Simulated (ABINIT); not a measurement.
## CdSe (F-43m): a self-consistent loop beyond G0W0, cycle by cycle

How far does self-consistency move the gap of CdSe (F-43m)?

Main program and level: ABINIT 10.8.3; LDA and many-body steps on it, plane waves.

**Experimental background.**

- Gap 1.69 ± 0.02 eV: direct gap from (alpha E)^2 extrapolation; spectroscopic ellipsometry; 300 K; film (fully relaxed MBE film, 304 nm) on GaAs(100) (“Band gap bowing of binary alloys: Experimental results compared to theoretical tight-binding supercell calculations for CdZnSe”, 2010, arxiv:1007.2297).

### 1. Starting point

Symmetry: F-43m, No. 216, cubic system. The conventional cell has a = 6.141 Å, b = 6.141 Å, c = 6.141 Å, α = 90.00°, β = 90.00°, γ = 90.00°. Nearest to Cd lie 4 Se at 2.66 Å. Nearest to Se lie 4 Cd at 2.66 Å. Farther neighbours and most contacts between anions are not listed.

The cell and positions are those that the Materials Project relaxed with its own functionals (PBE, PBE+U or r2SCAN), kept fixed.

### 2. Empty states on the mesh, 4×4×4 mesh, 111 bands

This step: ABINIT 10.8.3; DFT, LDA, plane waves, norm-conserving pseudopotentials.

The sums over transitions need many empty states on a uniform mesh; this step solves for them.

File run.abi:

```
acell 3*1.0 Angstrom
rprim 
  -0.000000000000 3.070271198600 3.070271198600
  3.070271198600 -0.000000000000 3.070271198600
  3.070271198600 3.070271198600 -0.000000000000
ntypat 2
znucl 48 34
natom 2
typat 1 2
xred 
  0.000000000000 0.000000000000 0.000000000000
  0.750000000000 0.750000000000 0.750000000000
pp_dirpath "pseudos"
pseudos "Cd.upf, Se.upf"
ecut 48
ngkpt 4 4 4
nshiftk 1
shiftk 0 0 0
kptopt 1
chksymbreak 0
iscf -2
irdden 1
istwfk *1
nband 111
nbdbuf 10
tolwfr 1e-09
nstep 60
prtvol 0
indata_prefix "in"
outdata_prefix "out"
tmpdata_prefix "tmp"
```

On the command line:

```sh
> OMP_NUM_THREADS=1 mpirun -n 8 abinit run.abi > log
```

Numbers of over 12 decimals in the logs are rounded to 6 here.

The log of the run:

```text
.Version 10.8.3 of ABINIT. v10.8.2 released Aug 2026.

 Symmetries : space group F-4 3 m (#216); Bravais cF (face-center cubic)
[... echo of the input left out ...]
== DATASET  1 ==================================================================
-   mpi_nproc: 8, omp_nthreads: 1 (-1 if OMP is not activated)

--- !DatasetInfo
iteration_state: {dtset: 1, }
dimensions: {natom: 2, nkpt: 8, mband: 111, nsppol: 1, nspinor: 1, nspden: 1, mpw: 6230, }
cutoff_energies: {ecut:  48.0, pawecutdg:  -1.0, }
[...]
2.41302    2.43875    2.46984    2.46984    2.46984    2.54452    2.54452    2.54452
   2.54931    2.54931    2.58537    2.58537    2.58537    2.63910    2.63910    2.75969
   2.75971    2.76014    2.77368    2.77374    2.77501    2.80658    2.81203
 prteigrs : prtvol=0 or 1, do not print more k-points.

== END DATASET(S) ==============================================================
================================================================================

 -outvars: echo values of variables after computation  --------
            nband         111
             nkpt           8
          spgroup         216
 [... the other variables as echoed above ...]

 Calculation completed.
```

It took 23 s on 8 MPI ranks of Arm Neoverse V2, shared host; peak memory 0.71 GiB; 3 min of CPU time.

Numbers from this step:

```yaml
gap: 0.2672 eV
k_of_the_valence_top: 0, 0, 0
k_of_the_conduction_bottom: 0, 0, 0
least_direct_gap: 0.2672 eV
k_points_computed: 8
lowest_point_of_the_top_converged_band_above_the_valence_top: 64.0945 eV
```

On this mesh the gap is 0.267 eV.

The density comes from a self-consistent run that is not shown.

### 3. Screening, 4×4×4 mesh, 101 bands, screening to 106.1 eV

The RPA dielectric matrix is built and inverted for each q.

This step: RPA screening on LDA, plane waves, norm-conserving pseudopotentials.

run.abi, as its differences from that of step 2:

```diff
@@ -20,10 +20,11 @@
 chksymbreak 0
-iscf -2
-irdden 1
 istwfk *1
-nband 111
-nbdbuf 10
-tolwfr 1e-09
-nstep 60
-prtvol 0
+occopt 1
+irdwfk 1
+optdriver 3
+nband 101
+ecuteps 3.9
+inclvkb 2
+awtr 1
+symchi 1
 indata_prefix "in"
```

The log of the run:

```text
.Version 10.8.3 of ABINIT. v10.8.2 released Aug 2026.

 Symmetries : space group F-4 3 m (#216); Bravais cF (face-center cubic)
[... echo of the input left out ...]
== DATASET  1 ==================================================================
-   mpi_nproc: 8, omp_nthreads: 1 (-1 if OMP is not activated)

--- !DatasetInfo
iteration_state: {dtset: 1, }
dimensions: {natom: 2, nkpt: 8, mband: 101, nsppol: 1, nspinor: 1, nspden: 1, mpw: 6230, }
cutoff_energies: {ecut:  48.0, pawecutdg:  -1.0, }
electrons: {nelect:   4.40000000E+01, charge:   0.00000000E+00, occopt:   1.00000000E+00, tsmear:   1.00000000E-02, }

 SCREENING: Calculation of the susceptibility and dielectric matrices

 Based on a program developped by R.W. Godby, V. Olevano, G. Onida, and L. Reining.
 Incorporated in ABINIT by V. Olevano, G.-M. Rignanese, and M. Torrent.
.Using double precision arithmetic ; gwpc =  8

[... cell and pseudopotentials left out ...]
--------------------------------------------------------------------------------

 ==== K-mesh for the wavefunctions ====
 Number of points in the irreducible wedge :     8
[... list of points left out ...]
 Together with 24 symmetry operations and time-reversal symmetry
 yields    64 points in the full Brillouin Zone.

 ==== Q-mesh for the screening function ====
 Number of points in the irreducible wedge :     8
[... list of points left out ...]
 Together with 24 symmetry operations and time-reversal symmetry
 yields    64 points in the full Brillouin Zone.

 setmesh: FFT mesh size selected  =    36x   36x   36
          total number of points  =        46656

 vcoul_init : cutoff-mode = AUXILIARY_FUNCTION
 q-points for optical limit:   1
     1)      0.000010    0.000020    0.000030

- screening: taking advantage of time-reversal symmetry
- Maximum band index for partially occupied states nbvw = 22
- Remaining bands to be divided among processors   nbcw = 79
- Number of bands treated by each node ~9

 Number of electrons calculated from density =   44.0000; Expected =   44.0000
 average of density, n =  0.112641
 r_s =    1.2845
 omega_plasma =   32.3745 [eV]

 calculating chi0 at frequencies [eV] :
  1    0.000000E+00    0.000000E+00
  2    0.000000E+00    3.237453E+01

--------------------------------------------------------------------------------
  q-point number  1        q = ( 0.000000, 0.000000, 0.000000) [r.l.u.]
--------------------------------------------------------------------------------
[... chi0 elements left out ...]
 For q-point:  0.000010 0.000020 0.000030
  dielectric constant = 369.3792
  dielectric constant without local fields = 388.1711

  Average fulfillment of the sum rule on Im[epsilon] for q-point    1 :     40.24  [%]
[... wings left out ...]
  q-point number  2        q = ( 0.250000, 0.000000, 0.000000) [r.l.u.]
--------------------------------------------------------------------------------
[... chi0 elements left out ...]
  Average fulfillment of the sum rule on Im[epsilon] for q-point    2 :     49.14  [%]

 [... 6 further q-points ...]
```

It took 28 s on 8 MPI ranks; peak memory 2.5 GiB; 3.7 min of CPU time.

Numbers from this step:

```
ε∞ with local fields, on this mesh, along the program's q direction : 369.4
the same without local fields                                       : 388.2
plasma frequency                                                    : 32.37 eV
plane waves in the screening matrix                                 : 137
```

Local fields lower ε∞ by 5 %. The value itself is an artefact of the mesh, where one narrow direct gap carries too much weight.

### 4. G0W0

The self-energy is evaluated for the states that the input lists, and the levels follow from it, in one-shot runs by the linearised quasiparticle equation.

This step: G0W0 on LDA, plane waves, norm-conserving pseudopotentials.

run.abi, as its differences from that of step 3:

```diff
@@ -23,8 +23,19 @@
 irdwfk 1
-optdriver 3
+optdriver 4
 nband 101
+gwcalctyp 0
+ecutsigx 48
+symsigma 1
+nkptgw 3
+kptgw 
+  0.0000000000 0.0000000000 0.0000000000
+  0.5000000000 0.0000000000 0.0000000000
+  0.5000000000 0.5000000000 0.0000000000
+bdgw 
+  20 26
+  21 25
+  21 24
 ecuteps 3.9
-inclvkb 2
-awtr 1
-symchi 1
+irdscr 1
+ppmodel 1
 indata_prefix "in"
```

The log of the run:

```text
.Version 10.8.3 of ABINIT. v10.8.2 released Aug 2026.

 Symmetries : space group F-4 3 m (#216); Bravais cF (face-center cubic)
[... echo of the input left out ...]
== DATASET  1 ==================================================================
-   mpi_nproc: 8, omp_nthreads: 1 (-1 if OMP is not activated)

--- !DatasetInfo
iteration_state: {dtset: 1, }
dimensions: {natom: 2, nkpt: 8, mband: 101, nsppol: 1, nspinor: 1, nspden: 1, mpw: 6230, }
cutoff_energies: {ecut:  48.0, pawecutdg:  -1.0, }
electrons: {nelect:   4.40000000E+01, charge:   0.00000000E+00, occopt:   1.00000000E+00, tsmear:   1.00000000E-02, }

 SIGMA: Calculation of the GW corrections

 Based on a program developped by R.W. Godby, V. Olevano, G. Onida, and L. Reining.
 Incorporated in ABINIT by V. Olevano, G.-M. Rignanese, and M. Torrent.
.Using double precision arithmetic ; gwpc =  8

[... cell and pseudopotentials left out ...]
--------------------------------------------------------------------------------

 ==== K-mesh for the wavefunctions ====
 Number of points in the irreducible wedge :     8
[... list of points left out ...]
 Together with 24 symmetry operations and time-reversal symmetry
 yields    64 points in the full Brillouin Zone.

 ==== Q-mesh for screening function ====
 Number of points in the irreducible wedge :     8
[... list of points left out ...]
 Together with 24 symmetry operations and time-reversal symmetry
 yields    64 points in the full Brillouin Zone.

 vcoul_init : cutoff-mode = AUXILIARY_FUNCTION
 q-points for optical limit:   1
     1)      0.000010    0.000020    0.000030
 setmesh: FFT mesh size selected  =    54x   54x   54
          total number of points  =       157464

 Number of electrons calculated from density =   44.0000; Expected =   44.0000
 average of density, n =  0.112641
 r_s =    1.2845
 omega_plasma =   32.3745 [eV]

 === KS Band Gaps ===
  >>>> For spin  1
   Minimum direct gap =   0.2670 [eV], located at k-point      :   0.0000  0.0000  0.0000
   Fundamental gap    =   0.2670 [eV], Top of valence bands at :   0.0000  0.0000  0.0000
                                       Bottom of conduction at :   0.0000  0.0000  0.0000
 SIGMA fundamental parameters:
 PLASMON POLE MODEL  1
 number of plane-waves for SigmaX                 6183
 number of plane-waves for SigmaC and W            137
 number of plane-waves for wavefunctions          6183
 number of bands                                   101
 number of independent spin polarizations            1
 number of spinorial components                      1
 number of k-points in IBZ                           8
 number of q-points in IBZ                           8
 number of symmetry operations                      24
 number of k-points in BZ                           64
 number of q-points in BZ                           64
 number of frequencies for dSigma/dE                 9
 frequency step for dSigma/dE [eV]                0.25
 number of omega for Sigma on real axis              0
 max omega for Sigma on real axis  [eV]           0.00
 zcut for avoiding poles [eV]                     0.10

 EPSILON^-1 parameters (SCR file):
 dimension of the eps^-1 matrix on file            137
 dimension of the eps^-1 matrix used               137
 number of plane-waves for wavefunctions          6183
 number of bands                                   101
 number of q-points in IBZ                           8
 number of frequencies                               2
 number of real frequencies                          1
 number of imag frequencies                          1

 matrix elements of self-energy operator (all in [eV])

 Perturbative Calculation

--- !SelfEnergy_ee
iteration_state: {dtset: 1, }
kpoint     : [   0.000,    0.000,    0.000, ]
spin       : 1
KS_gap     :    0.267
QP_gap     :    0.959
Delta_QP_KS:    0.692
data: !SigmaeeData |
     Band     E0 <VxcDFT>   SigX SigC(E0)      Z dSigC/dE  Sig(E)    E-E0       E
       20   3.923 -16.173 -18.341   2.093   0.791  -0.265 -16.232  -0.059   3.864
       21   3.923 -16.173 -18.341   2.093   0.791  -0.265 -16.232  -0.059   3.864
       22   3.923 -16.173 -18.341   2.093   0.791  -0.265 -16.232  -0.059   3.864
       23   4.190 -12.276  -8.176  -3.321   0.813  -0.231 -11.643   0.633   4.823
       24   9.725 -10.735  -5.757  -4.249   0.808  -0.238 -10.146   0.589  10.315
       25   9.725 -10.735  -5.757  -4.249   0.808  -0.238 -10.146   0.589  10.315
[...]
--- !SelfEnergy_ee
iteration_state: {dtset: 1, }
kpoint     : [   0.500,    0.000,    0.000, ]
spin       : 1
KS_gap     :    2.858
QP_gap     :    3.661
Delta_QP_KS:    0.804
data: !SigmaeeData |
     Band     E0 <VxcDFT>   SigX SigC(E0)      Z dSigC/dE  Sig(E)    E-E0       E
[...]
--- !SelfEnergy_ee
iteration_state: {dtset: 1, }
kpoint     : [   0.500,    0.500,    0.000, ]
spin       : 1
KS_gap     :    4.779
QP_gap     :    5.330
Delta_QP_KS:    0.551
data: !SigmaeeData |
     Band     E0 <VxcDFT>   SigX SigC(E0)      Z dSigC/dE  Sig(E)    E-E0       E
[...]
22   2.136 -13.601 -16.275   2.338   0.784  -0.275 -13.864  -0.263   1.873
       23   6.915  -9.442  -5.419  -3.672   0.821  -0.218  -9.154   0.288   7.203
       24   7.497 -12.243  -7.601  -3.805   0.809  -0.236 -11.566   0.677   8.174

== END DATASET(S) ==============================================================
================================================================================

 -outvars: echo values of variables after computation  --------
           etotal      0.0000000000E+00
            nband         101
             nkpt           8
          spgroup         216
 [... the other variables as echoed above ...]

 Calculation completed.
```

Wall time 6.1 s (8 MPI ranks); peak memory 2 GiB.

Numbers from this step:

| Quantity | Value |
| --- | --- |
| G0W0 gap on the points computed | 0.9590 eV |
| starting gap on the mesh | 0.2672 eV |
| k of the valence top | 0, 0, 0 |
| k of the conduction bottom | 0, 0, 0 |
| Z at the valence top | 0.791 |
| Z at the conduction bottom | 0.813 |
| least direct G0W0 gap on the computed points | 0.9590 eV |

The gap on the mesh goes from 0.27 eV to 0.96 eV, a correction of +0.69 eV.

### 5. evGW0, cycle 1

This step: evGW0 on LDA, plane waves, norm-conserving pseudopotentials.

run.abi, as its differences from that of step 4:

```diff
@@ -25,14 +25,24 @@
 nband 101
-gwcalctyp 0
+gwcalctyp 10
 ecutsigx 48
 symsigma 1
-nkptgw 3
+nkptgw 8
 kptgw 
   0.0000000000 0.0000000000 0.0000000000
+  0.2500000000 0.0000000000 0.0000000000
   0.5000000000 0.0000000000 0.0000000000
+  0.2500000000 0.2500000000 0.0000000000
+  0.5000000000 0.2500000000 0.0000000000
+  -0.2500000000 0.2500000000 0.0000000000
   0.5000000000 0.5000000000 0.0000000000
+  -0.2500000000 0.5000000000 0.2500000000
 bdgw 
-  20 26
-  21 25
-  21 24
+  15 27
+  15 27
+  15 27
+  15 27
+  15 27
+  15 27
+  15 27
+  15 27
 ecuteps 3.9
```

The log of the run:

```text
.Version 10.8.3 of ABINIT. v10.8.2 released Aug 2026.

 Symmetries : space group F-4 3 m (#216); Bravais cF (face-center cubic)
[... echo of the input left out ...]
== DATASET  1 ==================================================================
-   mpi_nproc: 8, omp_nthreads: 1 (-1 if OMP is not activated)

--- !DatasetInfo
iteration_state: {dtset: 1, }
dimensions: {natom: 2, nkpt: 8, mband: 101, nsppol: 1, nspinor: 1, nspden: 1, mpw: 6230, }
cutoff_energies: {ecut:  48.0, pawecutdg:  -1.0, }
electrons: {nelect:   4.40000000E+01, charge:   0.00000000E+00, occopt:   1.00000000E+00, tsmear:   1.00000000E-02, }

 SIGMA: Calculation of the GW corrections

 Based on a program developped by R.W. Godby, V. Olevano, G. Onida, and L. Reining.
 Incorporated in ABINIT by V. Olevano, G.-M. Rignanese, and M. Torrent.
.Using double precision arithmetic ; gwpc =  8

[... cell and pseudopotentials left out ...]
--------------------------------------------------------------------------------

 ==== K-mesh for the wavefunctions ====
 Number of points in the irreducible wedge :     8
[... list of points left out ...]
 Together with 24 symmetry operations and time-reversal symmetry
 yields    64 points in the full Brillouin Zone.

 ==== Q-mesh for screening function ====
 Number of points in the irreducible wedge :     8
[... list of points left out ...]
 Together with 24 symmetry operations and time-reversal symmetry
 yields    64 points in the full Brillouin Zone.

 vcoul_init : cutoff-mode = AUXILIARY_FUNCTION
 q-points for optical limit:   1
     1)      0.000010    0.000020    0.000030
 setmesh: FFT mesh size selected  =    54x   54x   54
          total number of points  =       157464

 Number of electrons calculated from density =   44.0000; Expected =   44.0000
[...]
spin       : 1
KS_gap     :    4.779
QP_gap     :    5.330
Delta_QP_KS:    0.551
data: !SigmaeeData |
     Band     E_DFT   <VxcDFT>   E(N-1)  <Hhartree>   SigX  SigC[E(N-1)]    Z     dSigC/dE  Sig[E(N)]  DeltaE  E(N)_pert E(N)_diago
[...]
--- !SelfEnergy_ee
iteration_state: {dtset: 1, }
kpoint     : [  -0.250,    0.500,    0.250, ]
spin       : 1
KS_gap     :    6.911
QP_gap     :    8.225
Delta_QP_KS:    1.314
data: !SigmaeeData |
     Band     E_DFT   <VxcDFT>   E(N-1)  <Hhartree>   SigX  SigC[E(N-1)]    Z     dSigC/dE  Sig[E(N)]  DeltaE  E(N)_pert E(N)_diago
[...]
26    11.341    -9.516    11.341    20.857    -4.827    -4.240     0.820    -0.220    -9.148     0.368    11.709    11.790
       27    14.043   -12.837    14.043    26.880    -6.357    -5.279     0.783    -0.277   -11.896     0.940    14.983    15.244

 New Fermi energy :        1.620187E-01 Ha ,    4.408752E+00 eV

 === QP Band Gaps ===
  >>>> For spin  1
   Minimum direct gap =   1.1209 [eV], located at k-point      :   0.0000  0.0000  0.0000
   Fundamental gap    =   1.1209 [eV], Top of valence bands at :   0.0000  0.0000  0.0000
                                       Bottom of conduction at :   0.0000  0.0000  0.0000

 writing QP data on file : out_QPS

 Convergence of QP corrections
 >>>>> For spin  1 <<<<<
.  kptgw no:  1; Maximum DeltaE = (   0.000   0.000) for band index:  4
.  kptgw no:  2; Maximum DeltaE = (  -1.104  -0.000) for band index:  4
.  kptgw no:  3; Maximum DeltaE = (  -1.110   0.000) for band index:  3
[...]
.  kptgw no:  7; Maximum DeltaE = (  -1.145   0.000) for band index:  4
.  kptgw no:  8; Maximum DeltaE = (  -1.119  -0.000) for band index:  4

== END DATASET(S) ==============================================================
================================================================================

 -outvars: echo values of variables after computation  --------
           etotal      0.0000000000E+00
            nband         101
             nkpt           8
          spgroup         216
 [... the other variables as echoed above ...]

 Calculation completed.
```

Run time: 45 s. Hardware: 8 MPI ranks; peak memory 3.8 GiB; 6 min of CPU time.

Numbers from this step:

```yaml
quasiparticle_gap_on_the_mesh: 1.121 eV
gap_of_the_density_functional_on_the_mesh: 0.2672 eV
k_of_the_valence_top: 0, 0, 0
k_of_the_conduction_bottom: 0, 0, 0
z_at_the_valence_top: 0.791
z_at_the_conduction_bottom: 0.813
least_direct_quasiparticle_gap_on_the_computed_points: 1.121 eV
```

Against G0W0 in ABINIT (4×4×4 mesh, 101 bands, screening to 106.1 eV, Godby-Needs plasmon pole), the gap moves by +0.162 eV. This first cycle still uses the starting levels; it takes the full correction, at all points of the mesh, and its linearised value is 0.959 eV.

### 6. evGW0, cycle 2

The corrected levels of the last cycle go back in.

run.abi, as its differences from that of step 5:

```diff
@@ -50,2 +50,3 @@
 ppmodel 1
+irdqps 1
 indata_prefix "in"
```

The log of the run:

```text
.Version 10.8.3 of ABINIT. v10.8.2 released Aug 2026.

 Symmetries : space group F-4 3 m (#216); Bravais cF (face-center cubic)
[... echo of the input left out ...]
== DATASET  1 ==================================================================
-   mpi_nproc: 8, omp_nthreads: 1 (-1 if OMP is not activated)

--- !DatasetInfo
iteration_state: {dtset: 1, }
dimensions: {natom: 2, nkpt: 8, mband: 101, nsppol: 1, nspinor: 1, nspden: 1, mpw: 6230, }
cutoff_energies: {ecut:  48.0, pawecutdg:  -1.0, }
[...]
.  kptgw no:  3; Maximum DeltaE = (  -0.058   0.001) for band index:  1
[...]
.  kptgw no:  7; Maximum DeltaE = (  -0.025   0.000) for band index: 11
.  kptgw no:  8; Maximum DeltaE = (  -0.048  -0.004) for band index: 13

== END DATASET(S) ==============================================================
================================================================================

 -outvars: echo values of variables after computation  --------
           etotal      0.0000000000E+00
            nband         101
             nkpt           8
          spgroup         216
 [... the other variables as echoed above ...]

 Calculation completed.
```

It took 45 s on 8 MPI ranks; peak memory 3.8 GiB.

Numbers from this step:

* quasiparticle gap on the mesh: 1.056 eV
* gap of the density functional on the mesh: 0.2672 eV
* k of the valence top: 0, 0, 0
* k of the conduction bottom: 0, 0, 0
* least direct quasiparticle gap on the computed points: 1.056 eV

Against the cycle before, the gap moves by −0.065 eV.

(Part 1 of 3 ends here.)

[Paths, hosts, dates, memory and timing lines, banners, echoed tables and standing remarks are left out of the program output.]

[Logs are printed without paths, hosts, clocks, repeated set-up lines and the standing remarks that a program may print on its own settings, such as how far it seeks lower states.]

[Runs of the session that timed out or met a known fault of the program may be left out.]

[Hosts, paths, dates, database ids (printed as entryN), source tags and the programs' standing remarks are cut or masked in the printed files.]

[G0W0 gaps are taken among the corrected bands and points alone; a level outside them can change the order at an edge.]

[Where the unnamed code stands beside ABINIT at settings called matched, ABINIT's density can come from a denser mesh and the files from another edition; pairs whose starting gaps differed by over 0.03 eV were left out, so agreement reads better than it is.]
